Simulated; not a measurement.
## Optical spectrum of InAgTe2, level by level

Settings are changed, step by step, from a base run on InAgTe2.

Program: an electronic-structure code. Level of theory: DFT, PBE, plane-wave PAW, default files, scalar-relativistic, independent-particle optical response without local fields. Results are calculated unless marked as measured.

### Step 1. The starting structure

It takes space group I-42d (No. 122, tetragonal). Conventional cell: a = 6.467 Å, b = 6.467 Å, c = 12.633 Å, α = 90.00°, β = 90.00°, γ = 90.00°. Te has 2 In at 2.74 Å and 2 Ag at 2.82 Å nearest. Nearest to In lie 4 Te at 2.74 Å. Nearest to Ag lie 4 Te at 2.82 Å. Farther neighbours and most contacts between anions are not listed.

### Step 2. Spectrum

The spectrum is a sum over vertical transitions between filled and empty bands at the fixed density, so many empty bands are needed.

input.yaml reads:

```yaml
crystal:
  lattice:
    - [-3.2336, 3.2336, 6.31655]
    - [3.2336, -3.2336, 6.31655]
    - [3.2336, 3.2336, -6.31655]
  atoms:
    - { symbol: Te, position: [0.1368, 0.625, 0.0118] }
    - { symbol: Te, position: [0.875, 0.8632, 0.4882] }
    - { symbol: Te, position: [0.6132, 0.125, 0.9882] }
    - { symbol: Te, position: [0.375, 0.3868, 0.5118] }
    - { symbol: In, position: [0.25, 0.75, 0.5] }
    - { symbol: In, position: [0.5, 0.5, 0.0] }
    - { symbol: Ag, position: [0.75, 0.25, 0.5] }
    - { symbol: Ag, position: [0.0, 0.0, 0.0] }
kpoints:
  mp_grid: { grid: [5, 5, 5] }
scf:
  occupations: { method: fixed }
hamiltonian:
  xc: pbe
  pseudopotentials: { kind: paw }
output:
  optics:
    e_range: [0, 14]
    de: 0.05
    sigma: 0.1
    nscf_kmesh: { grid: [6, 6, 6] }
    bands: { spectra_wanted_up_to: 14 }
```

Started as:

```
$ dft run input.yaml --threads 4 --pin off --max-ram 8192MiB --backend cpu --events-out ev --progress --plain --runs-dir out
```

Numbers of over 12 decimals in the logs are rounded to 6 here.

The log of the run:

```text
[...]
Crystal: 8 atoms, lattice volume = 264.188 Å³
Basis set: ecut = 420 eV, 5149 PW (Γ)
Bands: 77, of which v1, the nominal top of the filled ones, is band 64 counted from 1 (63 counted from 0)
[...]
Space group: I-42d (ITA 122), of the structure as read, at distance tolerance 6.4e-5 Å
k-points: 18 of 125 (time reversal used)
[...]
preconditioner: auto → Resta (q_TF=auto, 2.418 Å⁻¹)  ε∞=3.9  [insulator: Δε(μ)=0.413 eV  Ē_g=11.382 eV  n_scr=68 (ndim 8)  ℏωp=19.4 eV  f_vac=0.148  ε∞_Penn≈3.9]
[...]
SCF 1 converged in 10 iterations: F = -54298.602150 eV  dr2 = 5.22e-12
[...]
SCF converged after 10 iterations
Free energy (F): -54298.602150 eV
[...]
Fermi energy:    7.655638 eV
[...]
(head of the table of spectra)
# eps_inf(xx yy zz) = 11.061985 11.061985 11.316949
# eps_inf_bands = all
# eps_inf_summed_bands(xx yy zz) = 10.913462 10.913462 11.168050
# eps_inf_completed(xx yy zz) = 11.061985 11.061985 11.316949
# k_sum = mesh_cells
# eps2_relative_error = 0.0006
# eps_inf_relative_error = 0.0037
# f_sum_n_eff(xx yy zz) = 58.397395 58.397395 58.330693 of n_electrons = 128.000000
# f_sum_n_eff_momentum_only(xx yy zz) = 35.769695 35.769695 35.744860
# n_bands = 144
# n_bands_set_by = photon_energy
# valid_up_to_ev = 21.638857
# evaluated_top_ev = 115.050000
# all_electron_strengths = true
# band_completion = completed
# lanczos_steps = 9
# wanted_up_to_ev = 14.000000
# change_inside_cells = 0.0002 (estimated)
```

It took 6.6 min on 4 threads of Arm Neoverse V2, shared host; peak memory 3.1 GiB.

Read-outs, printed or worked out from the files:

```
electronic dielectric constant ε∞, mean over x, y and z (by symmetry where fewer were run)                                                          : 11.15
absorption onset, first axis (α over 10⁴ cm⁻¹, or the direct gap if that lies higher)                                                               : 0.6242 eV
main peak of Im epsilon, first axis                                                                                                                 : 4.196 eV
photocurrent from vertical transitions in a film 500 nm thick on a perfect mirror (two passes), AM1.5G, no front reflection, all carriers collected : 61.59 mA/cm²
least direct gap on the mesh                                                                                                                        : 0.4194 eV
bands summed                                                                                                                                        : 144
spectra valid up to                                                                                                                                 : 21.64 eV
program's estimate of the k-sum error in Im epsilon                                                                                                 : 0.06 %
electrons in the f-sum                                                                                                                              : 58.40
```

Table of Im ε by photon energy; read off at these points:

```tsv
photon energy (eV)	E ∥ x or y	E ∥ z
0.000	0	0
0.250	1.8e-4	0.00636
0.500	0.353	1.09
0.750	1.55	1.85
1.000	2.02	2.15
1.250	2.47	2.54
1.500	3.29	3.35
1.750	5.45	5.53
2.000	9.78	10.6
2.050	10.1	10.2
2.250	8.88	7.69
2.500	6.22	4.61
2.750	6.95	6.36
2.850	7.18	6.71
3.000	6.74	7.12
3.250	6.34	8.63
3.500	8.93	13.9
3.550	8.77	14.5
3.750	7.94	11.2
4.000	11.7	9.99
4.200	14.8	9.33
4.250	14.4	8.93
4.500	12.5	8.61
4.750	11.7	7.89
5.000	9.57	7.79
5.250	8.61	10.5
5.400	8.48	11.6
5.500	8.48	10.6
5.750	6.98	7.95
6.000	6.63	7.32
6.250	6.32	6.62
6.500	5.50	5.30
6.750	5.03	4.53
7.000	4.80	4.11
7.250	3.74	3.76
7.500	3.10	3.19
7.750	2.99	3.08
8.000	2.67	2.66
8.250	2.41	2.57
8.500	2.22	2.45
8.750	2.11	2.40
9.000	1.94	2.27
9.250	1.62	1.76
9.500	1.37	1.37
9.750	1.21	1.25
10.000	1.10	1.13
10.250	0.995	1.01
10.500	0.897	0.924
10.750	0.852	0.841
11.000	0.772	0.793
11.250	0.733	0.754
11.500	0.728	0.727
11.750	0.705	0.676
12.000	0.683	0.673
12.250	0.674	0.679
12.500	0.680	0.683
12.750	0.682	0.686
13.000	0.679	0.740
13.250	0.639	0.694
13.500	0.599	0.609
13.750	0.605	0.594
14.000	0.598	0.585
```

The most distinct maxima of the Im ε (E ∥ x or y) lie at 2.05 and 4.20 eV, the highest at 4.2 eV. 

### Step 3. Functional LDA

Another local or semilocal functional on the same cell shows how much of the result is the choice of functional.

This step: DFT, LDA, plane-wave PAW, default files, scalar-relativistic, independent-particle optical response without local fields.

Edit input.yaml of step 2 so:

```diff
@@ -19,3 +19,3 @@
 hamiltonian:
-  xc: pbe
+  xc: lda
   pseudopotentials: { kind: paw }
```

The log of the run:

```text
[...]
Crystal: 8 atoms, lattice volume = 264.188 Å³
Basis set: ecut = 420 eV, 5149 PW (Γ)
Bands: 77, of which v1, the nominal top of the filled ones, is band 64 counted from 1 (63 counted from 0)
[...]
k-points: 18 of 125 (time reversal used)
[...]
SCF 1 converged in 11 iterations: F = -53140.763838 eV  dr2 = 5.00e-12
[...]
SCF converged after 11 iterations
Free energy (F): -53140.763838 eV
[...]
Fermi energy:    7.331966 eV
[...]
(head of the table of spectra)
# eps_inf(xx yy zz) = 12.667382 12.667382 13.457686
# eps_inf_bands = all
# eps_inf_summed_bands(xx yy zz) = 12.517734 12.517734 13.307673
# eps_inf_completed(xx yy zz) = 12.667382 12.667382 13.457686
# k_sum = mesh_cells
# eps2_relative_error = 0.0007
# eps_inf_relative_error = 0.0037
# f_sum_n_eff(xx yy zz) = 58.518907 58.518907 58.464199 of n_electrons = 128.000000
# f_sum_n_eff_momentum_only(xx yy zz) = 35.835991 35.835991 35.814911
# n_bands = 144
# n_bands_set_by = photon_energy
# valid_up_to_ev = 21.505847
# evaluated_top_ev = 114.800000
# all_electron_strengths = true
# band_completion = completed
# lanczos_steps = 9
# wanted_up_to_ev = 14.000000
# change_inside_cells = 0.0003 (estimated)
```

The job ended after 14 min (4 threads; peak memory 3.2 GiB).

This step gave:

```
electronic dielectric constant ε∞, mean over x, y and z (by symmetry where fewer were run)                                                          : 12.93
absorption onset, first axis (α over 10⁴ cm⁻¹, or the direct gap if that lies higher)                                                               : 0.4440 eV
main peak of Im epsilon, first axis                                                                                                                 : 4.090 eV
photocurrent from vertical transitions in a film 500 nm thick on a perfect mirror (two passes), AM1.5G, no front reflection, all carriers collected : 65.44 mA/cm²
least direct gap on the mesh                                                                                                                        : 0.1947 eV
spectra valid up to                                                                                                                                 : 21.51 eV
program's estimate of the k-sum error in Im epsilon                                                                                                 : 0.07 %
electrons in the f-sum                                                                                                                              : 58.52
```

The Im ε, E ∥ x or y has structure finer than the step of the table below, so its rows give means over 0.5 eV, whole bins alone (the curve runs from 0 to 14 eV). Peaks (eV: height): base run 2.05: 10.1, 4.20: 14.8; functional LDA 1.95: 11.1, 4.10: 15.2.

The runs together, line E ∥ x or y. Im ε, E ∥ x or y against photon energy; means over each step:

```tsv
photon energy (eV)	base run	functional LDA
0.5	0.560	1.61
1.0	2.02	2.67
1.5	3.50	5.10
2.0	8.70	10.0
2.5	6.88	7.02
3.0	6.51	7.00
3.5	8.15	8.61
4.0	11.7	13.0
4.5	12.6	12.1
5.0	9.92	9.44
5.5	8.03	7.83
6.0	6.69	6.53
6.5	5.51	5.36
7.0	4.59	4.37
7.5	3.22	3.05
8.0	2.67	2.55
8.5	2.23	2.17
9.0	1.90	1.79
9.5	1.39	1.33
10.0	1.10	1.06
10.5	0.905	0.872
11.0	0.781	0.755
11.5	0.725	0.720
12.0	0.684	0.678
12.5	0.681	0.674
13.0	0.671	0.667
13.5	0.609	0.611
```

ε∞ goes from 11.1 to 12.9, the least direct gap goes from 0.419 to 0.195 eV, the onset goes from 0.624 to 0.444 eV and the main peak goes from 4.20 to 4.09 eV, at 2.1 times the base run's time.

### Step 4. Outcome

```json
{"electronic dielectric constant ε∞, mean over x, y and z (by symmetry where fewer were run) (independent particles)": "11.1", "absorption onset, first axis (α over 10⁴ cm⁻¹, or the direct gap if that lies higher)": "0.624 eV", "main peak of Im epsilon, first axis": "4.20 eV", "photocurrent from vertical transitions in a film 500 nm thick on a perfect mirror (two passes), AM1.5G, no front reflection, all carriers collected": "61.6 mA/cm²"}
```

ε∞ moves in “functional LDA” (+16 %). The absorption coefficient passes 10⁴ cm⁻¹ at 0.62 eV, in the infrared, so it absorbs across the visible. Excitons and phonon-assisted transitions are missing, and so are local fields; PBE gaps are as a rule too small, which pulls the onset down and ε∞ up. In the base run ε includes the program's bounded estimate of what the bands above those summed add. Spin-orbit coupling is left out although heavy atoms are present.

[Logs are printed without paths, hosts, clocks, repeated set-up lines and the standing remarks that a program may print on its own settings, such as how far it seeks lower states.]

[Hosts, paths, dates, database ids (printed as entryN), source tags and the programs' standing remarks are cut or masked in the printed files.]
